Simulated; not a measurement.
## Charge state −1 of V_Ga-H in GaN (P6_3mc)

Aim: the structure, spin and electronic states of V_Ga-H in GaN (P6_3mc) with charge −1. The model is a cell of 72 host atoms with 1 Ga taken out and 1 H put in.

Main program and level: unnamed code; plane-wave PAW DFT, r2SCAN and HSE06; relaxation and single points of a defect supercell at fixed charge in a uniform background.

## (1) The starting structure

The cell holds 72 atoms: 35 Ga, 36 N and 1 H. Its edges and angles: a = 9.550 Å, b = 9.550 Å, c = 10.368 Å, α = 90.0°, β = 90.0°, γ = 120.0°. It derives from GaN (space group P6_3mc). Nearest the centre at fractional (0.444, 0.556, 0.500): H72 at 0.92 Å, N11 at 1.95 Å, N42 at 1.95 Å, N34 at 1.95 Å, N39 at 1.95 Å, Ga13 at 3.18 Å, Ga44 at 3.18 Å, Ga36 at 3.18 Å. The cell carries charge −1.

As a file:

```xyz
72
Lattice="9.5498 0.0000 0.0000 -4.7749 8.2704 0.0000 0.0000 0.0000 10.3677" Properties=species:S:1:pos:R:3 pbc="T T T"
Ga    1.5916    0.9189    2.5873
Ga    0.0000    1.8378    5.1792
N     1.5916    0.9189    4.5405
N     0.0000    1.8378    1.9486
Ga    1.5916    0.9189    7.7711
Ga    0.0000    1.8378   10.3630
N     1.5916    0.9189    9.7243
N     0.0000    1.8378    7.1324
Ga    0.0000    3.6757    2.5873
Ga   -1.5917    4.5947    5.1792
N     0.0000    3.6757    4.5405
N    -1.5917    4.5947    1.9486
Ga    0.0000    3.6757    7.7711
Ga   -1.5917    4.5947   10.3630
N     0.0000    3.6757    9.7243
N    -1.5917    4.5947    7.1324
Ga   -1.5917    6.4325    2.5873
Ga   -3.1833    7.3515    5.1792
N    -1.5917    6.4325    4.5405
N    -3.1833    7.3515    1.9486
Ga   -1.5917    6.4325    7.7711
Ga   -3.1833    7.3515   10.3630
N    -1.5917    6.4325    9.7243
N    -3.1833    7.3515    7.1324
Ga    4.7750    0.9189    2.5873
Ga    3.1832    1.8378    5.1792
N     4.7750    0.9189    4.5405
N     3.1832    1.8378    1.9486
Ga    4.7750    0.9189    7.7711
Ga    3.1832    1.8378   10.3630
N     4.7750    0.9189    9.7243
N     3.1832    1.8378    7.1324
Ga    3.1833    3.6757    2.5873
N     3.1833    3.6757    4.5405
N     1.5916    4.5947    1.9486
Ga    3.1833    3.6757    7.7711
Ga    1.5916    4.5947   10.3630
N     3.1833    3.6757    9.7243
N     1.5916    4.5947    7.1324
Ga    1.5917    6.4325    2.5873
Ga    0.0000    7.3515    5.1792
N     1.5917    6.4325    4.5405
N     0.0000    7.3515    1.9486
Ga    1.5917    6.4325    7.7711
Ga    0.0000    7.3515   10.3630
N     1.5917    6.4325    9.7243
N     0.0000    7.3515    7.1324
Ga    7.9582    0.9189    2.5873
Ga    6.3666    1.8378    5.1792
N     7.9582    0.9189    4.5405
N     6.3666    1.8378    1.9486
Ga    7.9582    0.9189    7.7711
Ga    6.3666    1.8378   10.3630
N     7.9582    0.9189    9.7243
N     6.3666    1.8378    7.1324
Ga    6.3666    3.6757    2.5873
Ga    4.7749    4.5947    5.1792
N     6.3666    3.6757    4.5405
N     4.7749    4.5947    1.9486
Ga    6.3666    3.6757    7.7711
Ga    4.7749    4.5947   10.3630
N     6.3666    3.6757    9.7243
N     4.7749    4.5947    7.1324
Ga    4.7749    6.4325    2.5873
Ga    3.1833    7.3515    5.1792
N     4.7749    6.4325    4.5405
N     3.1833    7.3515    1.9486
Ga    4.7749    6.4325    7.7711
Ga    3.1833    7.3515   10.3630
N     4.7749    6.4325    9.7243
N     3.1833    7.3515    7.1324
H     1.5917    5.4613    4.8780
```

Known beforehand: the electronic dielectric constant, (5.83, 5.83, 6.02), and the static one, (10.10, 10.10, 11.19), computed on the host (DFPT, PBEsol).

The cell's shortest repeat is 9.5 Å.

Spin is on, and the cell's moment is fixed at 1 μB.

## (2) Geometry, r2SCAN

Random displacements of about 0.05 Å break the site symmetry at the start, so that the relaxation can reach a distorted minimum if there is one. Forces are taken at one point at (¼, ¼, ¼). The cell holds 1 electron more than the neutral one, with a uniform background that keeps it neutral on the whole. The electron count is odd, so at least one spin is unpaired; this run locks the moment at 1 μB.

Contents of qm1_M1.relax/input.yaml:

```yaml
crystal:
  lattice:
    - [3.18327261, 0.0, 0.0]
    - [-1.5916363, 2.75679494, 0.0]
    - [0.0, 0.0, 5.18383173]
  atoms:
    - { symbol: Ga, position: [0.666667, 0.333333, 0.499106] }
    - { symbol: Ga, position: [0.333333, 0.666667, 0.999106] }
    - { symbol: "N", position: [0.666667, 0.333333, 0.875894] }
    - { symbol: "N", position: [0.333333, 0.666667, 0.375894] }
  supercell: [3, 3, 2]
  defects:
    - { vacancy: 33 }
    - { interstitial: { symbol: H, position: [0.496837, 0.660341, 0.470503] } }
total_charge: -1
basis:
  ecutwfc: 500
  xc_grid: 2
hamiltonian:
  xc: r2scan
  pseudopotentials: { kind: paw, paw: { folder: soft_1 } }
kpoints:
  mp_grid: { grid: [1, 1, 1], shift: [0.25, 0.25, 0.25] }
magnetization:
  spin_polarized: true
  initial_magnetization: 1
  spin_locking: { lock_magnetization: hard }
scf:
  occupations: { method: fixed }
  max_iter: 100
output:
  forces: true
  charged_corrections:
    epsilon: [5.83, 5.83, 6.02]
    static_epsilon: [10.1, 10.1, 11.19]
    defect_position: [0.444444, 0.555556, 0.499553]
relax:
  f_tol: 0.02
  max_steps: 60
  random_displacement: { amplitude: 0.05, seed: 829 }
checkpoint:
  write: "../qm1_M1.relax.run"
  compress: false
  write_wavefunctions: true
  write_every: 100000
```

Started as:

```console
dft run input.yaml --threads 32 --pin off --max-ram 84787MiB --backend cuda --events-out ev --progress --plain --runs-dir out --max-vram 78GiB
```

Numbers of over 12 decimals in the logs are rounded to 6 here.

The log of the run:

```text
[... repeated set-up lines and file paths are left out, and long positions are rounded to six places ...]
Warning: This run holds its total moment fixed (magnetization.spin_locking.lock_magnetization: hard) and mixes its density by anderson or broyden (scf.mixing.algorithm, typed or taken by auto). [...]
Engine: dft, aarch64-unknown-linux-gnu
Pseudopotentials: kind: paw
Pseudopotential: Ga, paw, valence charge 13, recommended cutoff 500 eV (meta_gga), soft_1/Ga.paw
Pseudopotential: N, paw, valence charge 5, recommended cutoff 500 eV (meta_gga), soft_1/N.paw
Pseudopotential: H, paw, valence charge 1, recommended cutoff 500 eV (meta_gga), soft_1/H.paw
Functional definition: r2SCAN
  parameter k0 = 0.174
  parameter k1 = 0.065
  parameter a1 = 4.9479
  exchange = r2scan_x(k0 = k0, k1 = k1, a1 = a1)
  correlation = r2scan_c
[...]
Crystal: 72 atoms, lattice volume = 818.845 Å³
Basis set: ecut = 500 eV, 20899 PW (Γ), exchange–correlation on 144×144×160 points (8 copies of the dense FFT grid, shifted against one another)
Bands: 391, of which v1, the nominal top of the filled ones, is band 319 counted from 1 (318 counted from 0)
Symmetry: 1 space group operations
k-points: 1
Non-local potential: Ga, projectors of the file, l = 0: 2, l = 1: 2, l = 2: 3, l = 3: 1
Non-local potential: N, projectors of the file, l = 0: 2, l = 1: 2, l = 2: 1
Non-local potential: H, projectors of the file, l = 0: 2, l = 1: 1
PAW form: soft (Blöchl's): semilocal exchange-correlation on the pseudo side does not see the compensation charge
PAW frozen core: Ga, regenerated for the run's functional (the file was generated under x = pbe(κ = 0.804, μ = 0.219515), c = pbe(β = 0.066725))
PAW frozen core: N, regenerated for the run's functional (the file was generated under x = pbe(κ = 0.804, μ = 0.219515), c = pbe(β = 0.066725))
PAW one-centre angular grid: Ga, 590 points (default); XC on 160 Gauss nodes
PAW one-centre angular grid: N, 302 points (default); XC on 160 Gauss nodes
PAW one-centre angular grid: H, 302 points (default); XC on 160 Gauss nodes
Initial density: superposition of atomic densities (chi_scale 0.1, normalization cell, long waves kept (reshape's long-wave potential 0.27 eV rms))
Starting moments: Σ|m| = 1 μB on 72 of 72 sites
Initial wavefunctions: pseudopotential atomic-orbital guess
[...]
Functional: x = r2scan, c = r2scan; τ floored in thin density (d = 2e-4 eV/Å³)
SCF iter   1: F=—  HF=-146574.851900 eV  |Δ(HF+E_count)|=         —  Δρ=5.66e-2 (↑5.50e-2 ↓5.66e-2)  dr2=8.41e1  dr2_τ=2.56e0  dr2_m=3.30e-1  M=1.000 μB ∫|m|=1.076 μB  Hψ=2061
preconditioner: auto → Resta (q_TF=auto, 2.616 Å⁻¹)  ε∞=4.4  [insulator: Δε(μ)=0.300 eV  Ē_g=17.722 eV  n_scr=236 (ndim 8)  ℏωp=32.8 eV  f_vac=0.000  ε∞_Penn≈4.4]
spin=Collinear: Resta preconditioning applied to the charge; magnetization (m = ρ↑ − ρ↓) channel mixes plain (no charge-response kernel on spin).
SCF iter   2: F=—  HF=-146561.954463 eV  |Δ(HF+E_count)|=    1.29e1  Δρ=3.55e-2 (↑3.55e-2 ↓3.54e-2)  dr2=3.05e1  dr2_τ=1.29e-1  dr2_m=2.48e-2  M=1.000 μB ∫|m|=1.217 μB  Hψ=1489  κ⁻¹=1.0e0(r=1)
[...]
SCF iter  16: F=-146560.159450 eV  HF=-146560.159445 eV  |Δ(HF+E_count)|=   2.12e-5  Δρ=1.68e-5 (↑1.51e-5 ↓1.68e-5)  dr2=4.47e-6  dr2_τ=4.44e-8  dr2_m=7.87e-8  M=1.000 μB ∫|m|=1.221 μB  Hψ=2065
SCF 1 converged in 16 iterations: F = -146560.159450 eV  dr2 = 4.47e-6
  greatest PAW one-centre occupation: 0.995 electrons in one spin orbital (limit 2), on the Ga atom at site 35 (counted from 0), in its partial waves of l = 2
relax step   1: F+E_penalty+E_count = -146560.15944994 eV  Δ(F+E_penalty+E_count) = +0.000e0 eV  max|allowed force component| = 2.217e0 eV/Å  Δτ_max = 0.0000 Å  (16 SCF iters, dr2 threshold 1.00e-5 eV, accepted)
[...]
Starting moments: Σ|m| = 1 μB on 72 of 72 sites; this step starts from the density that it was given
[...]
SCF 2 converged in 11 iterations: F = -146561.938537 eV  dr2 = 8.57e-6
[...]
SCF 3 converged in 11 iterations: F = -146562.466099 eV  dr2 = 2.95e-6
[...]
SCF 4 converged in 10 iterations: F = -146562.472082 eV  dr2 = 1.28e-6
[...]
SCF 5 converged in 10 iterations: F = -146562.481000 eV  dr2 = 3.47e-7
[...]
SCF 6 converged in 8 iterations: F = -146562.481251 eV  dr2 = 8.49e-8
[...]
SCF 7 converged in 11 iterations: F = -146562.481104 eV  dr2 = 1.79e-8
[...]
SCF 8 converged in 11 iterations: F = -146562.481251 eV  dr2 = 8.55e-9
[...]
SCF 9 converged in 12 iterations: F = -146562.481090 eV  dr2 = 6.35e-9
[...]
SCF 10 converged in 11 iterations: F = -146562.481277 eV  dr2 = 1.02e-8
[...]
iter 1 solved again at ethr=1.66e-12 eV; its pass at ethr=3.10e-3 eV (dr2=1.06e-8 eV) is discarded
SCF iter   1: F=—  HF=-146562.481277 eV  |Δ(HF+E_count)|=         —  Δρ=7.89e-7 (↑3.94e-7 ↓7.89e-7)  dr2=1.01e-8  dr2_τ=1.37e-10  dr2_m=7.60e-10  M=1.000 μB ∫|m|=1.217 μB  Hψ=2809
[...]
SCF iter   2: F=-146562.481277 eV  HF=-146562.481277 eV  |Δ(HF+E_count)|=   5.59e-9  Δρ=7.10e-7 (↑3.83e-7 ↓7.10e-7)  dr2=1.26e-8  dr2_τ=4.44e-11  dr2_m=3.68e-10  M=1.000 μB ∫|m|=1.217 μB  Hψ=1429
SCF 11 converged in 2 iterations: F = -146562.481277 eV  dr2 = 1.26e-8
[...]
NSCF: frozen V_eff on 1 k-points
the band table was solved once a step of the walk had ended and its energy, with any forces and stress, was formed, with the checks that follow a solve (2877 applications of the Hamiltonian). They found nothing against the state; [...]
SCF converged after 2 iterations
Stability not checked: this state was not tested for a lower state beside it, because the mixer in use, unlike msr1, does not test its closes by its own steps (another_mixer; see scf.mixing.algorithm and scf.lower_state_search)
Magnetization: 1.0000 μB (319.0000 up, 318.0000 down)
Absolute magnetization: 1.2191 μB (∫|ρ↑−ρ↓|, with the PAW one-centre terms)
Spin contamination: 0.0097 ħ² per cell (⟨S²⟩ above its minimum at these occupations)
Per-site moments (μB) at R_I (Å): [(-6.336018997733455e-5, 0.800467), (0.000230623, 0.773546), (0.00203579, 0.800129), [... 6 left out ...]
Free energy (F): -146562.481277 eV
Harris-Foulkes:  -146562.481277 eV  (|F-HF|=2.91e-9)
Internal energy: -146562.481277 eV  (E = F + TS)
E sigma→0 (E₀):  -146562.481277 eV
Fermi energy:    9.664591 (↑ 9.443955, ↓ 9.664591) eV
--- Per-component energies (eV) ---
  E_band       = -702.089494
  E_kinetic    = 8569.097425
  E_local      = -51323.922225  (includes V_loc(G=0)·N_el)
  E_nonlocal   = -1818.705613
  E_hartree    = 32226.420663
  E_xc         = -4131.702581
  E_vxc        = -5010.061853  (∫ρ·V_xc dr)
  E_paw        = -75080.160222  (= ΣΔE_a)
  E_vpaw       = -15845.368139  (= ΣTr[D̂ρ^β])
  E_aug_tail   = 0.000797  (compensation charges beyond the density's cutoff)
  E_vtau       = 274.029808  (kinetic-family band-sum trace: ∫τ·v_τ [+ j·A + Jᵃ·Aᵃ] dr)
  E_ewald      = -54979.587902
  E_core_change = -23.921620  (= ΣΔE_core)
  E_smearing   = -0.000000  (= −TS)
  E_closure    = 0.000000  (closes the sum)
  E_deformation_potential = -17.762424  (in the stress; not in F)
  Σ components = -146562.481277   (vs F -146562.481277, Δ=0.00e0)
--- Forces (eV/Å), atoms counted from 1 ---
  atom   1  Ga     0.00015644    -0.00005857     0.00002253
  atom   2  Ga     0.00062938     0.00058213     0.00093065
  [... 4 atoms left out ...]
  [... 66 more lines of this table ...]
  max |Σ_I F_I| component: 6.06e-3 eV/Å
--- Charged-cell corrections in eV (Makov–Payne, q = -1.000 e, ε = [10.100, 10.100, 11.190]) ---
  F (periodic)     = -146562.481277  (uncorrected; the corrections below are reported, never added to it)
  E_corr1          = +0.209877  (monopole, q²α_M/2ε̄L, of the cell on which ε is isotropic)
  F Makov-Payne    = -146562.271400  (F + E_corr1; no measured alignment; for a localised charge, not one spread in a band: unchecked)
  no potential alignment in this run, which stands beside a crystal: run the host's input off dft write-host-input, and read the two finished runs by dft place-levels (neither reads a slab, a wire or a sheet, whose cell leaves a vacuum)
--- Band table (eV) ---
  k-point 0 ↑: bands = ["-7.5354", "-7.3529", "-7.2655", "-7.1491", "-7.0923", "-7.0218", "-6.9019", "-6.8564", "-6.8336", "-6.7814", [... rest cut ...]
  k-point 0 ↓: bands = ["-7.5237", "-7.3464", "-7.2421", "-7.1374", "-7.0806", "-6.9976", "-6.8881", "-6.8404", "-6.8232", "-6.7783", [... rest cut ...]
--- Relaxed structure (10 steps of the walk, 8 accepted, 0 SCFs on fresh bases) ---
  F+E_penalty+E_count = -146562.48127749 eV   max|allowed force component| = 4.495e-3 eV/Å
  atoms:
    - { symbol: Ga, position: [0.222088, 0.111412, 0.249865] }
    - { symbol: Ga, position: [0.113766, 0.227328, 0.499141] }
    [... 4 atoms left out ...]
  [... 66 more lines of this table ...]
```

It took 18 s on 1 × NVIDIA GB200 with 32 threads of Arm Neoverse V2, shared host; peak memory 2.3 GiB.

Step by step:

| step | energy less that of the first step (eV) | largest force component (eV/Å) |
| --- | --- | --- |
| 1 | 0.0000 | 2.2169 |
| 2 | -1.7791 | 0.9674 |
| 3 | -2.3066 | 0.3853 |
| 4 | -2.3126 | 0.1796 |
| 5 | -2.3215 | 0.0762 |
| 6 | -2.3218 | 0.0227 |
| 7 | -2.3217 | 0.0230 |
| 8 | -2.3218 | 0.0226 |
| 9 | -2.3216 | 0.0244 |
| 10 | -2.3218 | 0.0045 |

Relaxation steps 7, 9 were tried and not accepted.

The atoms that moved most (Å, from the sites as typed, ahead of the random displacement):

| atom | dx | dy | dz | length |
| --- | --- | --- | --- | --- |
| N34 | 0.161 | -0.086 | -0.065 | 0.194 |
| N11 | -0.109 | -0.055 | -0.053 | 0.133 |
| N39 | 0.019 | 0.012 | 0.083 | 0.086 |
| Ga13 | 0.049 | 0.025 | -0.046 | 0.072 |
| H72 | -0.045 | 0.045 | -0.005 | 0.063 |
| N42 | -0.009 | 0.040 | -0.023 | 0.047 |
| Ga36 | -0.030 | 0.022 | -0.025 | 0.045 |
| Ga2 | 0.002 | 0.041 | -0.005 | 0.041 |

The largest force component ends at 0.0045 eV/Å, within the tolerance of 0.02 eV/Å. The energy fell by 2.32 eV, counted from the randomly displaced start.

The atoms nearest to the centre after the run:

| atom | distance (Å) |
| --- | --- |
| H72 | 0.963 |
| N42 | 1.992 |
| N39 | 2.038 |
| N11 | 2.078 |
| N34 | 2.138 |
| Ga13 | 3.109 |
| Ga36 | 3.136 |
| Ga10 | 3.145 |
| Ga2 | 3.146 |
| Ga44 | 3.150 |
| Ga9 | 3.158 |
| Ga26 | 3.175 |
| Ga57 | 3.177 |
| Ga40 | 3.182 |
| Ga65 | 3.182 |
| Ga33 | 3.184 |

Neighbours of the added atoms: H72: N42 1.03, Ga41 2.44, Ga40 2.48 Å.

[end of part 1 of 2]

[Logs are printed without paths, hosts, clocks, repeated set-up lines and the standing remarks that a program may print on its own settings, such as how far it seeks lower states.]

[Hosts, paths, dates, database ids (printed as entryN), source tags and the programs' standing remarks are cut or masked in the printed files.]

[A defect's name tells the site on which it was built; relaxed atoms can leave that site.]

[For some hosts the program warned that the k-mesh of the response run may be too coarse for force constants and the static dielectric constant; such warnings are not shown here.]
